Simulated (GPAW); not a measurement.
# Si K-edge XANES of CaSi2 (P-3m1), part 2 of 2

What does one-electron theory with a core hole give for the Si K edge of CaSi2 (P-3m1)?

GPAW 26.7.0; X-ray absorption from dipole matrix elements to empty bands, plane-wave PAW LDA.

So far. Step 5 (Spectrum with XCH, Si atom 2): Main maxima below 24 eV (height): 1.0 eV (1.77), 3.9 eV (1.36), 8.2 eV (1.10), 10.4 eV (1.06) and 19.6 eV (0.84).  Step 5 (Spectrum with XCH, Si atom 2): The total-energy difference is 1843.49 eV. One term is added: -14.86 eV, since the hole is spin-paired here and a spin-polarised one costs that much less in the free atom (computed apart). The photon energy is then 1828.63 eV. The tabulated edge of the element is 1839 eV.

## (7) Spectrum with XCH, Si atom 2

A smaller cell brings the holes closer; here they are 3.9 Å apart.

Changed against the first core-hole run: supercell atoms from 9 to 3; the field's mesh follows (4×4×4 to 7×7×4).

Input file xas.py:

```python
import numpy as np
from ase import Atoms
from ase.parallel import parprint, paropen
from gpaw import GPAW, PW, FermiDirac, Mixer, MixerDif, setup_paths
from gpaw.test import gen
setup_paths.insert(0, '.')
gen('Si', name='fch1s', xcname='LDA', corehole=(1, 0, 1), write_xml=True)
from gpaw.mpi import world
world.barrier()

atoms = Atoms('CaSi2',
    cell=[[3.85, 0, 0],
     [-1.925, 3.3341978, 0],
     [0, 0, 5.2]],
    scaled_positions=[[0, 0, 0],
     [0.66666667, 0.33333333, 0.6],
     [0.33333333, 0.66666667, 0.4]],
    pbc=True)
atoms.calc = calc = GPAW(legacy_gpaw=True, mode=PW(430, force_complex_dtype=True), xc='LDA', setups={1: 'fch1s'},
    kpts={'size': (7, 7, 4), 'gamma': True}, occupations=FermiDirac(0.1),
    charge=-1, mixer=Mixer(0.1, 5, 50), maxiter=150,
    convergence={'density': 0.0001, 'eigenstates': 1e-6}, txt='scf.txt')
energy = atoms.get_potential_energy() + calc.get_reference_energy()
ef = calc.get_fermi_level()
out = dict(energy=energy, fermi=ef, forces=atoms.get_forces().tolist())
parprint(f'all-electron energy {energy:.4f} eV, Fermi level {ef:.4f} eV')
ev = np.array([[calc.get_eigenvalues(k, s) for k in range(len(calc.get_ibz_k_points()))] for s in range(calc.get_number_of_spins())])
out['homo'], out['lumo'], out['counts'] = ev[ev < ef].max(), ev[ev > ef].min(), sorted(set((ev < ef).sum((0, 2)).tolist()))
out['filled'] = (ev[:, 0] < ef).sum(1).tolist()

from ase.units import Ha
from gpaw.xas import dipole_matrix_elements
nb = int(calc.get_number_of_electrons() / 2) + 43
top, nb = nb, nb + 8 + nb // 12
nscf = calc.fixed_density(kpts={'size': (8, 8, 5), 'gamma': True}, nbands=nb,
    convergence={'bands': top, 'eigenstates': 5e-3}, maxiter=60, txt='nscf.txt')
cell = atoms.cell.array
ops = [cell.T @ U.T @ np.linalg.inv(cell.T) for U in nscf.wfs.kd.symmetry.op_scc]
E = np.arange(-6, 34, 0.1)
fwhm = np.interp(E, [4, 25], [0.9, 3.5])
Y, X, zero, highest = 0, 0, 1e9, 1e9
for spin in range(nscf.get_number_of_spins()):
    wfs = nscf.wfs
    mine = wfs.bd.get_slice()  # this rank's bands
    A = dipole_matrix_elements(wfs.setups[1])
    eps = np.zeros((wfs.kd.nibzkpts, nb))
    d = np.zeros((3, A.shape[1], wfs.kd.nibzkpts, nb), complex)
    for kpt in wfs.kpt_u:
        if kpt.s == spin and 1 in kpt.P_ani:
            eps[kpt.k, mine] = kpt.eps_n * Ha
            d[:, :, kpt.k, mine] = (kpt.weight * wfs.nspins / 2) ** 0.5 * np.inner(A, kpt.P_ani[1])
    world.sum(eps)
    world.sum(d)
    T = np.einsum('amkn,bmkn->abkn', d, d.conj()).real
    T = sum(np.einsum('ai,ijkn,bj->abkn', R, T, R) for R in ops) / len(ops)
    empty = eps > ef
    zero, highest = min(zero, eps[empty].min()), min(highest, eps[:, top - 1].min())
    lines = [(eps, T, empty)] if spin == 0 else lines + [(eps, T, empty)]
for eps, T, empty in lines:
    f = np.einsum('aakn->akn', T).reshape(3, -1)
    x = eps.ravel() - zero
    w = np.interp(x, E, fwhm) / 2.35482
    g = np.exp(-0.5 * ((E[:, None] - x) / w) ** 2) / (w * (2 * np.pi) ** 0.5)
    Y = Y + (f * empty.ravel()) @ g.T
    X = X + (f * ~empty.ravel()) @ g.T
out.update(E=E.round(2).tolist(), xas=Y.tolist(), xes=X.tolist(), zero=zero, valid=highest - zero, nk=len(eps), nb=nb)
for i in range(0, len(E), 10):
    parprint(f'{E[i]:7.2f}', *(f'{v:10.3e}' for v in Y[:, i]))
import json
with paropen('out.json', 'w') as f:
    json.dump(out, f)
```

Run with:

```console
> OMP_NUM_THREADS=1 mpirun -n 4 gpaw python xas.py
```

Wall time 13 s (4 MPI ranks of Intel Xeon 6975P-C (Granite Rapids), shared host); peak memory 0.26 GiB.

These settings depart from the first run's and aren't meant as converged.

Against the first run the r.m.s. difference is 7 %. The highest intensity below 16 eV goes from 1.0 eV (1.77) to 1.1 eV (1.77).

| E (eV) | first run | this run |
| --- | --- | --- |
| -2.0 | 0.00 | 0.00 |
| -0.5 | 0.11 | 0.19 |
| 1.0 | 1.77 | 1.76 |
| 2.5 | 0.86 | 0.94 |
| 4.0 | 1.36 | 1.26 |
| 5.5 | 1.21 | 1.30 |
| 7.0 | 1.08 | 1.15 |
| 8.5 | 1.08 | 1.10 |
| 10.0 | 1.04 | 1.03 |
| 11.5 | 0.93 | 0.80 |
| 13.0 | 0.78 | 0.76 |
| 14.5 | 0.79 | 0.75 |
| 16.0 | 0.77 | 0.78 |
| 17.5 | 0.75 | 0.78 |
| 19.0 | 0.83 | 0.84 |
| 20.5 | 0.83 | 0.84 |
| 22.0 | 0.79 | 0.79 |
| 23.5 | 0.70 | 0.68 |
| 25.0 | 0.62 | 0.64 |
| 26.5 | 0.66 | 0.70 |
| 28.0 | 0.74 | 0.76 |

## (8) With and without the hole

Both curves are counted from their own zero, so only the shift of weight within the empty states shows.

| E (eV) | no hole | XCH |
| --- | --- | --- |
| -2.0 | 0.00 | 0.00 |
| -1.0 | 0.00 | 0.00 |
| 0.0 | 0.17 | 0.67 |
| 1.0 | 0.91 | 1.77 |
| 2.0 | 1.37 | 1.07 |
| 3.0 | 0.81 | 0.90 |
| 4.0 | 1.01 | 1.36 |
| 5.0 | 1.04 | 1.26 |
| 6.0 | 1.18 | 1.13 |
| 7.0 | 1.13 | 1.08 |
| 8.0 | 1.14 | 1.09 |
| 9.0 | 1.10 | 1.02 |
| 10.0 | 1.08 | 1.04 |
| 11.0 | 1.23 | 1.01 |
| 12.0 | 1.11 | 0.86 |
| 13.0 | 0.94 | 0.78 |
| 14.0 | 0.96 | 0.78 |
| 15.0 | 0.94 | 0.79 |
| 16.0 | 0.88 | 0.77 |
| 17.0 | 0.84 | 0.74 |
| 18.0 | 0.85 | 0.78 |
| 19.0 | 0.88 | 0.83 |
| 20.0 | 0.90 | 0.84 |
| 21.0 | 0.92 | 0.82 |
| 22.0 | 0.93 | 0.79 |
| 23.0 | 0.90 | 0.73 |
| 24.0 | 0.83 | 0.66 |
| 25.0 | 0.75 | 0.62 |
| 26.0 | 0.71 | 0.63 |
| 27.0 | 0.73 | 0.69 |
| 28.0 | 0.78 | 0.74 |

With each curve scaled to its own mean, the area from −2 to 6 eV with the hole is 7.6 against 5.9, and the centre of weight from −1 to 20 eV moves by -1.0 eV: the hole pulls the absorber's empty states down.

## (9) Outcome

```
absorber and edge                               : Si K, atom 2 of the ground-state input (counted from 1)
surroundings                                    : 3 Si at 2.45 Å and 3 Ca at 3.04 Å (distorted octahedral, site symmetry 3m)
highest intensity below 16 eV                   : 1.0 eV above the zero, height 1.77
photon energy of the zero, with the added terms : 1828.6 eV (raw 1843.5 eV; LDA puts this hole about 8 eV below PBE, itself good to a few eV)
```

In words: The Si K edge of atom 2, with 3 Si at 2.45 Å and 3 Ca at 3.04 Å (distorted octahedral, site symmetry 3m), has its highest intensity of the first 16 eV at 1.0 eV above the zero, near 1830 eV in photon energy (LDA puts this hole about 8 eV below PBE, itself good to a few eV), 1.8 times the mean level of the first 20 eV (Gaussian full width 0.9 eV up to 4 eV, rising linearly to 3.5 eV at 25 eV). With each curve scaled to its own mean, the area from −2 to 6 eV with the hole is 7.6 against 5.9, and the centre of weight from −1 to 20 eV moves by -1.0 eV: the hole pulls the absorber's empty states down. A cell with holes 3.9 Å apart changes the curve by 7 % r.m.s. (7 % after the best shift). At the Si K edge of atom 2 polarisation matters most near 5.0 eV, where the curves differ by 0.6 on this scale. The mesh is coarse (0.23 Å⁻¹ between points), so small maxima may be mesh ripples. Lifetime broadening is put in by hand, and intensities beyond about 20 eV depend on it and on the partial waves; weight that the partial waves miss at high energy is lost. The structure is a published determination, not relaxed.

[Logs are printed without paths, hosts, clocks, repeated set-up lines and the standing remarks that a program may print on its own settings, such as how far it seeks lower states.]

[Hosts, paths, dates, database ids (printed as entryN), source tags and the programs' standing remarks are cut or masked in the printed files.]

[Lists of maxima count a maximum above −3 eV only where it reaches 4 % of the highest in the window and stands out from its surroundings by 2 % of it (1.5 % where it reaches 55 %); shoulders and weaker maxima are passed over, and of the rest the first, up to two pre-edge ones and the few strongest are named.]
